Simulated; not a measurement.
**Optical response of Cu**

What colour and refractive index does Cu have at this level of theory?

Method: DFT, PBE, plane-wave PAW, default files, scalar-relativistic, independent-particle optical response without local fields.

### Step 1. The starting structure

It takes space group Fm-3m (No. 225, cubic). Conventional cell: a = 3.615 Å, b = 3.615 Å, c = 3.615 Å, α = 90.00°, β = 90.00°, γ = 90.00°. Nearest to Cu lie 12 Cu at 2.56 Å.

As a file:

```cif
data_structure
_symmetry_space_group_name_H-M 'P 1'
_symmetry_Int_Tables_number 1
_cell_length_a 2.5562
_cell_length_b 2.5562
_cell_length_c 2.5562
_cell_angle_alpha 60.000
_cell_angle_beta 60.000
_cell_angle_gamma 60.000
_cell_volume 11.81
loop_
_atom_site_label
_atom_site_type_symbol
_atom_site_fract_x
_atom_site_fract_y
_atom_site_fract_z
_atom_site_occupancy
Cu1 Cu 0.00000 0.00000 0.00000 1
```

### Step 2. Ground state and bands

The self-consistent density comes first; it also tells whether there is a gap, which decides the occupations and the need for a Drude term.

This step: DFT, PBE, plane-wave PAW, default files, scalar-relativistic, ground state.

Contents of input.yaml:

```yaml
crystal:
  lattice:
    - [0.0, 1.8075, 1.8075]
    - [1.8075, 0.0, 1.8075]
    - [1.8075, 1.8075, 0.0]
  atoms:
    - { symbol: Cu, position: [0.0, 0.0, 0.0] }
kpoints:
  mp_grid: { grid: [11, 11, 11] }
  band_path:
    path:
      - [[0.0, 0.0, 0.0], [0.5, 0.0, 0.5], [0.5, 0.25, 0.75], [0.375, 0.375, 0.75], [0.0, 0.0, 0.0], [0.5, 0.5, 0.5], [0.625, 0.25, 0.625], [0.5, 0.25, 0.75], [0.5, 0.5, 0.5], [0.375, 0.375, 0.75]]
      - [[0.625, 0.25, 0.625], [0.5, 0.0, 0.5]]
    npoints: 6
scf:
  occupations: { method: fermi_dirac, width: 0.05 }
  n_extra_bands: 6
hamiltonian:
  xc: pbe
  pseudopotentials: { kind: paw }
output:
  forces: true
  stress: true
  populations: true
  write_bands: true
  write_density: true
  write_potential: true
  elf: true
  volumetric_format: npy
```

The run is started by

```console
$ dft run input.yaml --threads 4 --pin off --max-ram 8192MiB --backend cpu --events-out ev --progress --plain --runs-dir out
```

Numbers of over 12 decimals in the logs are rounded to 6 here.

Log:

```text
scf.n_extra_bands = 6 over 10 filled bands (N_el = 19.0): the run solves 16 bands
Engine: dft, x86_64-unknown-linux-gnu
Pseudopotentials: kind: paw
Pseudopotential: Cu, paw, valence charge 19, recommended cutoff 420 eV (normal), Cu.paw
Functional definition: PBE
  parameter kappa = 0.804
  parameter beta = 0.066725
  exchange = pbe_x(kappa = kappa, mu = beta*pi^2/3)
  correlation = pbe_c(beta = beta)
Crystal: 1 atoms, lattice volume = 11.810 Å³
Basis set: ecut = 420 eV, 259 PW (Γ), exchange–correlation on 36×36×36 points (8 copies of the dense FFT grid, shifted against one another)
Bands: 16, of which v1, the nominal top of the filled ones, is band 10 counted from 1 (9 counted from 0)
Symmetry: 48 space group operations
Space group: Fm-3m (ITA 225), of the structure as read, at distance tolerance 2.3e-5 Å
k-points: 56 of 1331
Non-local potential: Cu, projectors of the file, l = 0: 3, l = 1: 2, l = 2: 3, l = 3: 1
PAW form: soft (Blöchl's): semilocal exchange-correlation on the pseudo side does not see the compensation charge
PAW one-centre angular grid: Cu, 590 points (default); XC on 64 Gauss nodes
Initial density: superposition of atomic densities (neutral atoms: chi_scale 0, normalization atom), corrected by the library's trained network
Initial wavefunctions: pseudopotential atomic-orbital guess
Functional: x = pbe(κ = 0.804, μ = 0.219515), c = pbe(β = 0.066725)
SCF iter   1: F=—  HF=-6625.179510 eV  |F-HF|=—  |Δ(HF+E_count)|=         —  Δρ=6.97e-4  dr2=1.03e-5  ethr=1.77e-3  ⟨swp⟩=5.7  Hψ=4409  notcnv=0  defer=6
preconditioner: auto → none  [insulator: Δε(μ)=0.220 eV  Ē_g=21.803 eV  σ=0.050 eV  W_gap=0.79  n_scr=0 (ndim 8)  ℏωp=35.8 eV  f_vac=0.000  D(μ)=0.16/eV (n_scr^D=0)  ε∞_Penn≈3.7]
SCF iter   2: F=—  HF=-6625.179627 eV  |F-HF|=—  |Δ(HF+E_count)|=   1.16e-4  Δρ=3.84e-4  dr2=4.14e-6  ethr=5.41e-8  ⟨swp⟩=3.1  Hψ=2173  notcnv=0  defer=20
SCF iter   3: F=—  HF=-6625.179639 eV  |F-HF|=—  |Δ(HF+E_count)|=   1.22e-5  Δρ=1.47e-4  dr2=5.40e-7  ethr=2.18e-8  ⟨swp⟩=2.0  Hψ=1107  notcnv=0  defer=20
iter 4 did not close the SCF: its close was put off for the readings that it lacked (scf_convergence_deferred on its scf_iter line)
SCF iter   4: F=-6625.179641 eV  HF=-6625.179641 eV  |F-HF|=8.05e-9  |Δ(HF+E_count)|=   2.01e-6  Δρ=1.27e-5  dr2=3.54e-9  ethr=2.84e-9  ⟨swp⟩=2.0  Hψ=1070  notcnv=0  defer=20
iter 5 did not close the SCF: its close was put off for the readings that it lacked (scf_convergence_deferred on its scf_iter line)
SCF iter   5: F=-6625.179641 eV  HF=-6625.179641 eV  |F-HF|=1.14e-9  |Δ(HF+E_count)|=   1.41e-8  Δρ=1.79e-6  dr2=1.05e-10  ethr=1.86e-11  ⟨swp⟩=2.2  Hψ=1198  notcnv=0  defer=20
SCF iter   6: F=-6625.179641 eV  HF=-6625.179641 eV  |F-HF|=0.00e0  |Δ(HF+E_count)|=  1.04e-10  Δρ=7.55e-8  dr2=5.30e-13  ethr=1.00e-12  ⟨swp⟩=7.0  Hψ=4687  notcnv=0
SCF 1 converged in 6 iterations: F = -6625.179641 eV  dr2 = 5.30e-13
  greatest PAW one-centre occupation: 1.000 electrons in one spin orbital (limit 2), on the Cu atom at site 0 (counted from 0), in its partial waves of l = 0
NSCF: frozen V_eff on 62 k-points
SCF converged after 6 iterations
Free energy (F): -6625.179641 eV
Harris-Foulkes:  -6625.179641 eV  (|F-HF|=0.00e0)
Internal energy: -6625.178153 eV  (E = F + TS)
E sigma→0 (E₀):  -6625.178897 eV
Entropy (-TS):   -0.001488 eV (-1.488 meV/atom)
Fermi energy:    16.850735 eV
--- Per-component energies (eV) ---
  E_band       = -359.437958
  E_kinetic    = 299.933809
  E_local      = -4050.187375  (includes V_loc(G=0)·N_el)
  E_nonlocal   = 389.708261
  E_hartree    = 1784.182214
  E_xc         = -89.594443
  E_vxc        = -115.623060  (∫ρ·V_xc dr)
  E_paw        = -1662.767217  (= ΣΔE_a)
  E_vpaw       = -451.634367  (= ΣTr[D̂ρ^β])
  E_aug_tail   = 0.000295  (compensation charges beyond the density's cutoff)
  E_ewald      = -3296.453696
  E_smearing   = -0.001488  (= −TS)
  E_closure    = 0.000000  (closes the sum)
  Σ components = -6625.179641   (vs F -6625.179641, Δ=0.00e0)
--- Forces (eV/Å), atoms counted from 1 ---
  atom   1  Cu     0.00000000     0.00000000     0.00000000
  max |Σ_I F_I| component: 3.29e-32 eV/Å
--- Stress (GPa, compression-positive) ---
        1.513624       0.000000      -0.000000
        0.000000       1.513624       0.000000
       -0.000000      -0.000000       1.513624
  P = ⅓ Tr σ = 1.5136 GPa (15.136 kbar)
--- Band table (eV; the first three rows and the last of 56) ---
  k-point 0: bands = [... 6 lower, 13.7612, 13.7612, 14.5942, 14.5942, 39.3742, 41.8733, 41.8733, 41.8733, ... 2 higher]
  k-point 1: bands = [... 6 lower, 13.8160, 13.8160, 14.5741, 14.5741, 37.2404, 40.1302, 41.0900, 41.0900, ... 2 higher]
  k-point 2: bands = [... 6 lower, 13.9135, 13.9135, 14.5766, 14.5766, 32.5863, 39.6969, 40.0489, 40.0489, ... 2 higher]
  k-point 55: bands = [... 6 lower, 13.4152, 14.5635, 15.2702, 22.4252, 22.4585, 25.0779, 26.9641, 42.5270, ... 2 higher]
--- Löwdin populations: 1 site ---
  site symbol       q [e]
     0     Cu     18.8320
  spilling = 0.008841 (of n_electrons = 19.000000)
```

Run time: 0.43 s. Hardware: 4 threads of Intel Xeon Platinum 8559C (Emerald Rapids), shared host; peak memory 0.45 GiB; 1 s of CPU time.

In the SCF lines HF is the Harris–Foulkes energy and dr2 the Hartree energy of the density residual, in eV; the loop may stop once dr2 is under the threshold and the program's other checks hold. Hψ counts applications of the Hamiltonian.

This step gave:

```
free energy         : -6625.1796 eV
Fermi energy        : 16.85 eV
electrons           : 19
symmetry operations : 48
pressure            : 1.514 GPa
volume              : 11.81 Å³
gap on the path     : 0 eV
```

There are states at the Fermi level within the smearing, so the occupations stay smeared and the carriers get a Drude term. The cell is left with a pressure of 1.5 GPa, as it stands unrelaxed at this level.

Electronic bands along the path, in eV, zero at the Fermi level; # counts the bands kept:

| point | #2 | #3 | #4 | #5 | #6 | #7 | #8 | #9 |
| --- | --- | --- | --- | --- | --- | --- | --- | --- |
| Γ | -3.09 | -3.09 | -3.09 | -2.26 | -2.26 | 22.52 | 25.02 | 25.02 |
| halfway | -3.81 | -2.73 | -2.42 | -2.42 | -1.98 | 16.94 | 16.94 | 18.21 |
| X | -4.50 | -1.70 | -1.54 | -1.54 | 1.36 | 7.02 | 12.94 | 12.94 |
| halfway | -4.28 | -2.48 | -1.95 | -1.54 | 2.98 | 7.31 | 9.90 | 10.79 |
| W | -3.61 | -3.61 | -2.30 | -1.53 | 6.09 | 6.09 | 8.22 | 8.66 |
| halfway | -4.01 | -3.12 | -2.21 | -1.62 | 4.71 | 5.98 | 7.89 | 11.69 |
| K | -4.15 | -2.83 | -2.12 | -1.74 | 4.22 | 5.63 | 7.73 | 15.01 |
| halfway | -3.57 | -3.05 | -2.59 | -2.56 | -1.55 | 12.92 | 13.65 | 23.69 |
| Γ | -3.09 | -3.09 | -3.09 | -2.26 | -2.26 | 22.52 | 25.02 | 25.02 |
| halfway | -3.35 | -2.93 | -2.93 | -2.17 | -2.17 | 12.33 | 22.38 | 22.61 |
| L | -3.12 | -3.12 | -1.68 | -1.68 | -1.13 | 3.67 | 21.00 | 21.85 |
| halfway | -3.56 | -3.01 | -2.75 | -1.73 | 1.47 | 4.01 | 13.96 | 18.12 |
| U | -4.15 | -2.83 | -2.12 | -1.74 | 4.22 | 5.63 | 7.73 | 15.01 |
| halfway | -4.01 | -3.12 | -2.21 | -1.62 | 4.71 | 5.98 | 7.89 | 11.69 |
| W | -3.61 | -3.61 | -2.30 | -1.53 | 6.09 | 6.09 | 8.22 | 8.66 |
| halfway | -3.69 | -3.17 | -2.64 | -1.74 | 2.01 | 4.16 | 14.06 | 14.43 |
| L | -3.12 | -3.12 | -1.68 | -1.68 | -1.13 | 3.67 | 21.00 | 21.85 |
| halfway | -3.56 | -3.01 | -2.75 | -1.73 | 1.47 | 4.01 | 13.96 | 18.12 |
| K | -4.15 | -2.83 | -2.12 | -1.74 | 4.22 | 5.63 | 7.73 | 15.01 |
| jump to U | -4.15 | -2.83 | -2.12 | -1.74 | 4.22 | 5.63 | 7.73 | 15.01 |
| halfway | -4.40 | -2.06 | -1.83 | -1.59 | 2.28 | 7.16 | 9.88 | 13.48 |
| X | -4.50 | -1.70 | -1.54 | -1.54 | 1.36 | 7.02 | 12.94 | 12.94 |

The electronic bands as a text plot (rows in eV, shown from -8.0 to 8.0 only):

```
    7.7 |           ** ***                     **            **
    7.0 |        *** *    *                                   ***
    6.3 |             *                          **
    5.7 |             ****                     **  *         *
    5.0 |            * *                *     *  * **
    4.3 |               **                  ** **    *     ***
    3.7 |           *                    ***  *     * *****   *
    3.0 |
    2.3 |          *      *                  *       *      *  *
    1.7 |        **                         *              *    *
    1.0 |                                             *
    0.3 |                                  *              *
   -0.3 |       *          **             *            * *
   -1.0 |                                *              *
   -1.7 |    **************  **        **************************
   -2.3 |*******   ******************** * ** ********* * ** ****
   -3.0 |*****      ** ***   *********************   *********
   -3.7 |  ***       **   ******      *     **   ******    **
   -4.3 |     *************                 **********     ******
   -5.0 |       ****       **            ***          *****    **
   -5.7 |     **                        *
   -6.3 |                    **        *
   -7.0 |    *
   -7.7 |                             *
         Γ       X    W  K        Γ      L     U  W     L   K|U X
```

Valence density in the ac plane of the conventional cell at fractional y = 0.000, with atoms of Cu within 0.2 Å of it. It is the smooth field of the valence electrons, not physical close to the nuclei.

Ten steps, logarithmic in the rise over the least value, from '0' (0 e/Å³) to '9' (58 e/Å³), each cell a mean:
```
97410000000258
65210000000135
22100000000012
00000122210000
00001356521000
00002689741000
00002699852000
00002477631000
00000234310000
11000011000001
43100000000124
86310000000257
98520000000269
```

Electrostatic potential energy in the ac plane of the conventional cell at fractional y = 0.000, with atoms of Cu within 0.2 Å of it. With pseudopotentials it is smooth inside the atoms' cores, unlike the true potential.

Ten even steps from '0' (-39 eV) to '9' (20 eV), each cell a mean:
```
00269999998510
12589999999742
56899998999876
99998755689999
99997311258999
99985100026999
99985100026999
99986200147999
99998533468999
78899887899987
24689999999853
00379999998620
00269999998510
```

### Step 3. Spectrum

With the density converged, the vertical transitions are summed over the zone.

This step: DFT, PBE, plane-wave PAW, default files, scalar-relativistic, independent-particle optical response without local fields.

input.yaml, the sections that differ from step 2:

```yaml
kpoints:
  mp_grid: { grid: [14, 14, 14] }
scf:
  occupations: { method: fermi_dirac, width: 0.05 }
output:
  optics:
    e_range: [0, 20]
    de: 0.05
    sigma: 0.1
    drude_damping: 0.03
    nscf_kmesh: { grid: [16, 16, 16] }
    bands: { spectra_wanted_up_to: 20 }
# crystal, hamiltonian: as in step 2
```

Log:

```text
[...]
Crystal: 1 atoms, lattice volume = 11.810 Å³
Basis set: ecut = 420 eV, 259 PW (Γ)
Bands: 14, of which v1, the nominal top of the filled ones, is band 10 counted from 1 (9 counted from 0)
[... 1 set-up line as in the run before ...]
[...]
k-points: 104 of 2744
[...]
SCF iter   1: F=—  HF=-6625.174596 eV  |F-HF|=—  |Δ(HF+E_count)|=         —  Δρ=1.06e-3  dr2=6.06e-5  ethr=1.77e-3  ⟨swp⟩=5.7  Hψ=7354  notcnv=0
[...]
SCF iter   6: F=-6625.174735 eV  HF=-6625.174735 eV  |F-HF|=8.19e-12  |Δ(HF+E_count)|=  2.47e-10  Δρ=1.54e-7  dr2=1.32e-12  ethr=1.00e-12  ⟨swp⟩=3.6  Hψ=3901  notcnv=0
SCF 1 converged in 6 iterations: F = -6625.174735 eV  dr2 = 1.32e-12
[...]
NSCF: frozen V_eff on 145 k-points
output.optics: what the bands over the 19 summed would add to eps1, eps2 and the energy-loss function is held between a lower and an upper bound (6 Lanczos steps). eps1, eps2 and their loss function (loss_summed_bands) are given on every row as the summed bands alone make them. Along an axis, on a row where the two bounds hold the loss function to about 1 % of the greater of itself and 0.5 % of |1/eps|, its cell (loss_completed) is given, with the completed eps1 and eps2 that it is formed of (a cell that is left empty reads nan in the table and null in the record). The two bounds hold it so along every axis on all 400 rows up to 20.000 eV. [rest of the remark cut]
SCF converged after 6 iterations
Free energy (F): -6625.174735 eV
[...]
Internal energy: -6625.172356 eV  (E = F + TS)
E sigma→0 (E₀):  -6625.173546 eV
Entropy (-TS):   -0.002379 eV (-2.379 meV/atom)
Fermi energy:    16.735337 eV
[...]
--- Band table (eV; the first three rows and the last of 104) ---
  k-point 0: bands = [... 6 lower, 13.7684, 13.7684, 14.6019, 14.6019, 39.3745, 41.8740, 41.8740, 41.8740]
  k-point 1: bands = [... 6 lower, 13.8035, 13.8035, 14.5884, 14.5884, 38.1230, 40.3006, 41.3280, 41.3280]
  k-point 2: bands = [... 6 lower, 13.8839, 13.8839, 14.5711, 14.5711, 34.6011, 39.8879, 40.4685, 40.4685]
  k-point 103: bands = [... 6 lower, 13.5298, 14.6004, 15.3236, 21.9725, 23.9785, 24.8134, 25.8792, 42.8910]
```

Run time: 8 s. Hardware: 4 threads; peak memory 1.1 GiB.

Numbers from this step:

| Property | Result |
| --- | --- |
| main peak of the optical conductivity above 1 eV, first axis | 4.806 eV |
| Drude plasma energy, first axis | 8.932 eV |
| bands summed | 19 |
| spectra valid up to | 33.79 eV |
| program's estimate of the k-sum error in Im epsilon | 0.21 % |
| electrons in the f-sum | 5.969 |

The Im ε, any direction has structure finer than the step of the table below, so its rows give means over 1 eV, whole bins alone (the curve runs from 0.3 to 20 eV). Peaks (eV: height): 1.9: 9.13, 4.8: 8.03.

Table of Im ε, any direction by photon energy; means over each step:

photon energy (eV), Im ε, any direction and a bar from the least value:
```
        1        4.4 ################
        2        7.6 ##############################
        3        7.0 ###########################
        4        5.9 ######################
        5        6.7 ##########################
        6        3.9 #############
        7        3.2 ###########
        8        2.6 ########
        9        2.3 ######
       10        1.8 ####
       11        1.8 ####
       12        1.8 ####
       13        1.8 ####
       14        1.7 ####
       15        1.7 ####
       16        1.4 ##
       17        1.2 ##
       18        1.0 #
       19        0.9
```

The Re ε, any direction by photon energy:

| photon energy (eV) | Re ε, any direction |
| --- | --- |
| 0.5 | -309 |
| 1.0 | -69.7 |
| 1.5 | -21.2 |
| 2.0 | -10.3 |
| 2.5 | -6.27 |
| 3.0 | -3.93 |
| 3.5 | -2.56 |
| 4.0 | -0.889 |
| 4.5 | 0.455 |
| 5.0 | -2.33 |
| 5.5 | -2.51 |
| 6.0 | -1.73 |
| 6.5 | -1.07 |
| 7.0 | -0.779 |
| 7.5 | -0.746 |
| 8.0 | -0.645 |
| 8.5 | -0.219 |
| 9.0 | -0.342 |
| 9.5 | -0.193 |
| 10.0 | 0.0384 |
| 10.5 | 0.284 |
| 11.0 | 0.353 |
| 11.5 | 0.465 |
| 12.0 | 0.612 |
| 12.5 | 0.542 |
| 13.0 | 0.504 |
| 13.5 | 0.485 |
| 14.0 | 0.485 |
| 14.5 | 0.459 |
| 15.0 | 0.269 |
| 15.5 | 0.219 |
| 16.0 | 0.212 |
| 16.5 | 0.226 |
| 17.0 | 0.252 |
| 17.5 | 0.270 |
| 18.0 | 0.276 |
| 18.5 | 0.310 |
| 19.0 | 0.363 |
| 19.5 | 0.432 |
| 20.0 | 0.508 |

Values under 1 per cm are given as 1. The absorption coefficient, any direction by photon energy:

| photon energy (eV) | absorption coefficient, any direction (1/cm) |
| --- | --- |
| 0.500 | 8.9e5 |
| 1.000 | 8.5e5 |
| 1.500 | 7.0e5 |
| 2.000 | 7.0e5 |
| 2.500 | 7.2e5 |
| 3.000 | 7.5e5 |
| 3.500 | 7.5e5 |
| 4.000 | 7.7e5 |
| 4.500 | 7.6e5 |
| 5.000 | 1.1e6 |
| 5.500 | 1.1e6 |
| 6.000 | 1.0e6 |
| 6.500 | 9.9e5 |
| 7.000 | 1.0e6 |
| 7.500 | 1.1e6 |
| 8.000 | 1.1e6 |
| 8.500 | 9.8e5 |
| 9.000 | 1.1e6 |
| 9.500 | 1.0e6 |
| 10.000 | 9.4e5 |
| 10.500 | 9.3e5 |
| 11.000 | 9.5e5 |
| 11.500 | 9.3e5 |
| 12.000 | 9.7e5 |
| 12.500 | 1.1e6 |
| 13.000 | 1.1e6 |
| 13.500 | 1.1e6 |
| 14.000 | 1.1e6 |
| 14.500 | 1.2e6 |
| 15.000 | 1.3e6 |
| 15.500 | 1.3e6 |
| 16.000 | 1.3e6 |
| 16.500 | 1.2e6 |
| 17.000 | 1.2e6 |
| 17.500 | 1.2e6 |
| 18.000 | 1.2e6 |
| 18.500 | 1.1e6 |
| 19.000 | 1.0e6 |
| 19.500 | 9.5e5 |
| 20.000 | 8.8e5 |

The refractive index n and extinction k by photon energy:

| photon energy (eV) | n | k |
| --- | --- | --- |
| 1 | 0.143 | 8.35 |
| 2 | 1.31 | 3.46 |
| 3 | 1.47 | 2.47 |
| 4 | 1.64 | 1.89 |
| 5 | 1.62 | 2.23 |
| 6 | 1.10 | 1.71 |
| 7 | 1.15 | 1.45 |
| 8 | 1.02 | 1.30 |
| 9 | 0.993 | 1.15 |
| 10 | 0.948 | 0.928 |
| 11 | 1.04 | 0.849 |
| 12 | 1.12 | 0.797 |
| 13 | 1.09 | 0.825 |
| 14 | 1.07 | 0.807 |
| 15 | 0.995 | 0.850 |
| 16 | 0.905 | 0.779 |
| 17 | 0.860 | 0.698 |
| 18 | 0.822 | 0.632 |
| 19 | 0.803 | 0.530 |
| 20 | 0.835 | 0.436 |

Table of loss function −Im 1/ε at q → 0, any direction by energy loss; read off at these points:

energy loss (eV), loss function −Im 1/ε at q → 0, any direction and a bar:
```
        1      0.000 
        2      0.048 #
        3      0.107 ###
        4      0.158 #####
        5      0.126 ####
        6      0.219 #######
        7      0.285 #########
        8      0.354 ###########
        9      0.427 #############
       10      0.568 #################
       11      0.546 ################
       12      0.503 ###############
       13      0.516 ################
       14      0.538 ################
       15      0.577 #################
       16      0.694 #####################
       17      0.798 ########################
       18      0.899 ###########################
       19      0.994 ##############################
       20      0.924 ############################
```

From ε follow the optical constants at some laser and lamp lines:

| wavelength (nm) | n | k | R (%) | 1/α |
| --- | --- | --- | --- | --- |
| 1550 | 0.22 | 10.724 | 99.3 | 12 nm |
| 633 | 1.30 | 3.498 | 70.3 | 14 nm |
| 532 | 1.31 | 3.053 | 64.2 | 14 nm |
| 405 | 1.46 | 2.436 | 51.3 | 13 nm |
| 365 | 1.41 | 2.210 | 47.3 | 13 nm |
| 248 | 1.62 | 2.226 | 45.2 | 8.9 nm |
| 193 | 1.09 | 1.538 | 35.2 | 10.0 nm |

A polished face would reflect 66 % of daylight and look faintly yellow (CIE x = 0.331, y = 0.348 under D65).

### Step 4. What came out

```yaml
gap_on_the_path: 0 eV
main_peak_of_the_optical_conductivity_above_1_ev_first_axis: 4.81 eV
drude_plasma_energy_first_axis: 8.93 eV
```

What this shows: At this level (PBE, independent particles) Cu is a metal with a Drude plasma energy of 8.9 eV; it reflects 66 % at 550 nm. Along x the bare Drude plasma energy is 8.9 eV; Re ε first rises through zero at 4.44 eV, far lower, because interband transitions screen the carriers. Im ε is 5.7 there, so the loss peak at that energy is weak. A polished face would reflect 66 % of daylight and look faintly yellow (CIE x = 0.331, y = 0.348 under D65). In the base run ε includes the program's bounded estimate of what the bands above those summed add. The carriers' damping of 0.03 eV is typed, not computed; at 0.8 eV the carriers give 100 % of Im ε along the first axis; the rest comes from the sum over bands, which at low energy also holds close bands and the noise of the mesh. The Fermi-Dirac width of 0.05 eV acts as an electron temperature of 580 K in the carriers' term.

[Logs are printed without paths, hosts, clocks, repeated set-up lines and the standing remarks that a program may print on its own settings, such as how far it seeks lower states.]

[Hosts, paths, dates, database ids (printed as entryN), source tags and the programs' standing remarks are cut or masked in the printed files.]
